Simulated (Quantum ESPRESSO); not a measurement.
# Core-hole calculation of the F K edge in TlF (Fmmm), part 2 of 5

What does one-electron theory with a core hole give for the F K edge of TlF (Fmmm)?

Quantum ESPRESSO 7.5; X-ray absorption near-edge structure, plane-wave PAW PBE, one-electron final states by a Lanczos continued fraction.

So far. Step 2 (The field without a hole): The mesh shows a gap of 1.94 eV, so the hole is first treated in a charged cell, without the excited electron. Step 3 (Spectrum without a core hole, F atom 2): Main maxima below 24 eV (height): 1.6 eV (1.62), 2.8 eV (1.63), 4.7 eV (1.70), 13.7 eV (1.25), 16.4 eV (1.79) and 22.3 eV (1.12). A K edge sees empty p states on the absorber.

The database entry behind the starting cell is an old determination (1935), so it need not match the best structure at ambient conditions.

### 6. The atom with a core hole

Level of this step: all-electron atom with a core hole and its PAW potential, PBE, scalar-relativistic (Quantum ESPRESSO).

The frozen core must hold the hole, so the absorber gets a data set of its own.

File F.pbe-n-kjpaw-1sch.ld1.in:

```
&input
   title='F', zed=9., rel=1, iswitch=3, dft='PBE',
   config='1s1 2s2 2p6'
/
&inputp
   file_pseudopw='F.pbe-n-kjpaw-1sch.UPF', author='',
   lpaw=.true.,
   pseudotype=3,
   lloc=-1,
   rcloc=0.9,
   which_augfun='PSQ',
   rmatch_augfun_nc=.true.,
   nlcc=.true.,
   new_core_ps=.true.,
   rcore=0.7,
   tm=.true.,
   zval=8,
   lgipaw_reconstruction=.true., use_paw_as_gipaw=.true.
/
4
2S  1  0  2.00  0.00  1.00  1.30  0.0
2S  1  0  0.00  0.40  1.00  1.30  0.0
2P  2  1  6.00  0.00  0.90  1.40  0.0
2P  2  1  0.00  0.15  0.90  1.40  0.0
```

Launch:

```console
$ ld1.x < F.pbe-n-kjpaw-1sch.ld1.in > F.pbe-n-kjpaw-1sch.ld1.out
```

Log:

```text
     [... banner and references ...]
PAW data will be used for GIPAW calculation
     --------------------------- All-electron run ----------------------------

     F
     scalar relativistic calculation

     atomic number is  9.00
     dft =PBE   lsd =0 sic =0 latt =0  beta=0.20 tr2=1.0E-14
     Exchange-correlation= PBE
                           (   1   4   3   4   0   0   0)
     mesh =1105 r(mesh) =  99.76081 a.u. xmin = -7.00 dx = 0.01250
     1 Ry =  13.60569312 eV, c = 137.03599908

     n l     nl                  e(Ry)          e(Ha)          e(eV)
     1 0     1S 1( 1.00)       -53.7176       -26.8588      -730.8650
     2 0     2S 1( 2.00)        -2.3873        -1.1937       -32.4815
     2 1     2P 1( 6.00)        -1.0158        -0.5079       -13.8204

     final scf error:  9.3E-16 reached in  26 iterations

     Etot =    -149.136729 Ry,     -74.568364 Ha,   -2029.108564 eV

     Ekin =     148.815989 Ry,      74.407994 Ha,    2024.744676 eV
     Encl =    -370.415504 Ry,    -185.207752 Ha,   -5039.759674 eV
     Eh   =      89.485097 Ry,      44.742548 Ha,    1217.506763 eV
     Exc  =     -17.022310 Ry,      -8.511155 Ha,    -231.600329 eV

     normalization and overlap integrals

     s(1S/1S) =  1.000000  <r> =   0.1706  <r2> =    0.0392  r(max) =   0.1111
     s(1S/2S) = -0.000309
     s(2S/2S) =  1.000000  <r> =   0.9474  <r2> =    1.0970  r(max) =   0.7155
     s(2P/2P) =  1.000000  <r> =   0.9769  <r2> =    1.2797  r(max) =   0.6236

     ------------------------ End of All-electron run ------------------------

     --------------------- Generating PAW atomic setup --------------------

      Generating local potential from pseudized AE potential:
      Matching radius rcloc =   0.9000

[...]
(   1   4   3   4   0   0   0)
     mesh =1105 r(mesh) =  99.76081 a.u. xmin = -7.00 dx = 0.01250
     1 Ry =  13.60569312 eV, c = 137.03599908

     n l     nl                  e(Ry)          e(Ha)          e(eV)
[...]
final scf error:  9.3E-16 reached in  26 iterations

     Etot =    -149.136729 Ry,     -74.568364 Ha,   -2029.108564 eV

     Ekin =     148.815989 Ry,      74.407994 Ha,    2024.744676 eV
     Encl =    -370.415504 Ry,    -185.207752 Ha,   -5039.759674 eV
     Eh   =      89.485097 Ry,      44.742548 Ha,    1217.506763 eV
     Exc  =     -17.022310 Ry,      -8.511155 Ha,    -231.600329 eV

     normalization and overlap integrals

     s(1S/1S) =  1.000000  <r> =   0.1706  <r2> =    0.0392  r(max) =   0.1111
     s(1S/2S) = -0.000309
     s(2S/2S) =  1.000000  <r> =   0.9474  <r2> =    1.0970  r(max) =   0.7155
     s(2P/2P) =  1.000000  <r> =   0.9769  <r2> =    1.2797  r(max) =   0.6236

     ------------------------ End of All-electron run ------------------------

     ---------------------- Testing the pseudopotential ----------------------

     F
     scalar relativistic calculation

     atomic number is  9.00   valence charge is  8.00
     dft = SLA  PW   PBX  PBC   lsd =0 sic =0 latt =0  beta=0.20 tr2=1.0E-14
     mesh =1105 r(mesh) =  99.76081 xmin = -7.00 dx = 0.01250

     n l     nl             e AE (Ry)        e PS (Ry)    De AE-PS (Ry)
     1 0     2S   1( 2.00)       -2.38734       -2.38734        0.00000
     2 1     2P   1( 6.00)       -1.01578       -1.01578        0.00000

     eps = 4.1E-17  iter =  4

     Etot =    -149.136729 Ry,     -74.568364 Ha,   -2029.108564 eV
     Etotps =   -73.600392 Ry,     -36.800196 Ha,   -1001.384345 eV

     Ekin =      70.206890 Ry,      35.103445 Ha,     955.213402 eV
     Encl =    -188.305643 Ry,     -94.152822 Ha,   -2562.028797 eV
     Ehrt =      61.520669 Ry,      30.760335 Ha,     837.031343 eV
     Ecxc =     -17.022308 Ry,      -8.511154 Ha,    -231.600293 eV
     (Ecc =      -0.030274 Ry,      -0.015137 Ha,      -0.411898 eV)

     ---------------------- End of pseudopotential test ----------------------
```

The job ended after 0.67 s (1 MPI rank of Arm Neoverse V1, shared host; peak memory 0.12 GiB).

Removing the core electron and adding it to the valence shell costs the free atom 685.1 eV.

### 7. Supercell with FCH, F atom 2

The holes are 5.5 Å apart. The excited electron is left out and a uniform background balances the charge.

File scf.in:

```
&control
   calculation='scf', prefix='x', pseudo_dir='../pp', outdir='tmp', tprnfor=.true.
/
&system
   ibrav=0, nat=8, ntyp=3, nbnd=44
   ecutwfc=57, ecutrho=360
   occupations='fixed'
   tot_charge=1
/
&electrons
   conv_thr=8.0e-08, electron_maxstep=120
   mixing_beta=0.5
/
ATOMIC_SPECIES
Tl 1.0 Tl.pbe-dn-kjpaw.UPF
F0 1.0 F.pbe-n-kjpaw-1sch.UPF
F 1.0 F.pbe-n-kjpaw.UPF
CELL_PARAMETERS angstrom
  0.00000000 -5.49500000 0.00000000
  0.00000000 0.00000000 6.08000000
  -5.18000000 2.74750000 -3.04000000
ATOMIC_POSITIONS crystal
Tl   0.00000000 0.00000000 0.00000000
Tl   0.75000000 0.25000000 0.50000000
Tl   0.50000000 0.50000000 0.00000000
Tl   0.25000000 0.75000000 0.50000000
F0   0.25000000 0.25000000 0.50000000
F    0.00000000 0.50000000 0.00000000
F    0.75000000 0.75000000 0.50000000
F    0.50000000 0.00000000 0.00000000
K_POINTS automatic
4 4 4 0 0 0
```

Launch:

```console
$ OMP_NUM_THREADS=1 mpirun --oversubscribe --bind-to none -np 4 pw.x -nk 4 -in scf.in > scf.out
```

Log:

```text
     [... banner and references ...]
[banner, memory and clock lines left out]
using ibrav=0 with symmetry is DISCOURAGED, use correct ibrav instead

     G-vector sticks info

     bravais-lattice index     =            0
     lattice parameter (alat)  =      10.3840  a.u.
     unit-cell volume          =    1167.8784 (a.u.)^3
     number of atoms/cell      =            8
     number of atomic types    =            3
     number of electrons       =        80.00
     number of Kohn-Sham states=           44
     kinetic-energy cutoff     =      57.0000  Ry
     charge density cutoff     =     360.0000  Ry
     scf convergence threshold =      8.0E-08
     mixing beta               =       0.5000
     number of iterations used =            8  plain     mixing
     Exchange-correlation= SLA  PW   PBX  PBC
                           (   1   4   3   4   0   0   0)

     celldm(1)=  10.384045  celldm(2)=   0.000000  celldm(3)=   0.000000
     celldm(4)=   0.000000  celldm(5)=   0.000000  celldm(6)=   0.000000

     crystal axes: (cart. coord. in units of alat)
               a(1) = (   0.000000  -1.000000   0.000000 )
               a(2) = (   0.000000   0.000000   1.106460 )
               a(3) = (  -0.942675   0.500000  -0.553230 )

     reciprocal axes: (cart. coord. in units 2 pi/alat)
               b(1) = ( -0.530405 -1.000000  0.000000 )
               b(2) = ( -0.530405  0.000000  0.903783 )
               b(3) = ( -1.060811  0.000000  0.000000 )

     PseudoPot. #1 for Tl:     Pseudo is Projector augmented-wave + core cor, Zval = 13.0

     ../pp/F.pbe-n-kjpaw-1sch.UPF
     Pseudo is Projector augmented-wave + core cor, Zval =  8.0
     Shape of augmentation charge: PSQ
[...]
ethr =  8.29E-09,  avg # of iterations =  2.9

     total energy              =   -3599.48850588 Ry
     estimated scf accuracy    <       0.00000259 Ry

     iteration #  9     ecut=    57.00 Ry     beta= 0.50
     Davidson diagonalization with overlap
     ethr =  3.24E-09,  avg # of iterations =  2.6

     End of self-consistent calculation

          k =-0.0000 0.0000 0.0000 (  8459 PWs)   bands (ev):

   -23.4218 -15.1072 -14.8499 -14.8111  -5.1956  -4.9029  -4.7674  -3.9088
    -3.8883  -3.8302  -3.6876  -3.6538  -3.5971  -3.5500  -3.5456  -3.4804
    -3.4113  -3.4099  -3.3760  -3.3710  -3.3706  -3.3238  -3.2901  -3.2560
    -3.2515  -3.2445  -3.1340   0.9177   1.6936   2.0112   2.8888   2.8908
     3.0718   3.1478   3.2468   3.4185   3.6720   3.6983   4.7207   5.6393
     9.1397   9.8318  10.1717  10.2426

     [... bands of 17 further k-points ...]

     highest occupied, lowest unoccupied level (ev):     5.7873    7.5556

!    total energy              =   -3599.48850644 Ry
     total all-electron energy =   -162717.401211 Ry
     estimated scf accuracy    <       0.00000004 Ry

     The total energy is the sum of the following terms:
     one-electron contribution =    -200.98018570 Ry
     hartree contribution      =     168.99815822 Ry
     xc contribution           =    -169.95556345 Ry
     ewald contribution        =    -461.27196158 Ry
     one-center paw contrib.   =   -2936.27895393 Ry

     convergence has been achieved in   9 iterations

     Forces acting on atoms (cartesian axes, Ry/au):

     atom    1 type  1   force =     0.04713548    0.00000000    0.00000000
     atom    2 type  1   force =    -0.00000000    0.00000000    0.00000000
     atom    3 type  1   force =    -0.04713548    0.00000000    0.00000000
[...]
atom    7 type  3   force =    -0.00000000    0.00000000    0.00000000
     atom    8 type  3   force =    -0.00123758    0.00000000    0.00000000

     Total force =     0.066683     Total SCF correction =     0.000152

     XML data file, charge density, pseudopotentials, collected wavefunctions
```

Run time: 49 s. Hardware: 4 MPI ranks; peak memory 0.29 GiB; 3.2 min of CPU time.

Energy with the hole: -2213883.027 eV, cores included.

(Part 2 of 5 ends here.)

[Banner, clock and machine lines of the logs are left out without a mark of their own.]

[Logs are printed without paths, hosts, clocks, repeated set-up lines and the standing remarks that a program may print on its own settings, such as how far it seeks lower states.]

[Hosts, paths, dates, database ids (printed as entryN), source tags and the programs' standing remarks are cut or masked in the printed files.]

[Lists of maxima count a maximum above −3 eV only where it reaches 4 % of the highest in the window and stands out from its surroundings by 2 % of it (1.5 % where it reaches 55 %); shoulders and weaker maxima are passed over, and of the rest the first, up to two pre-edge ones and the few strongest are named.]
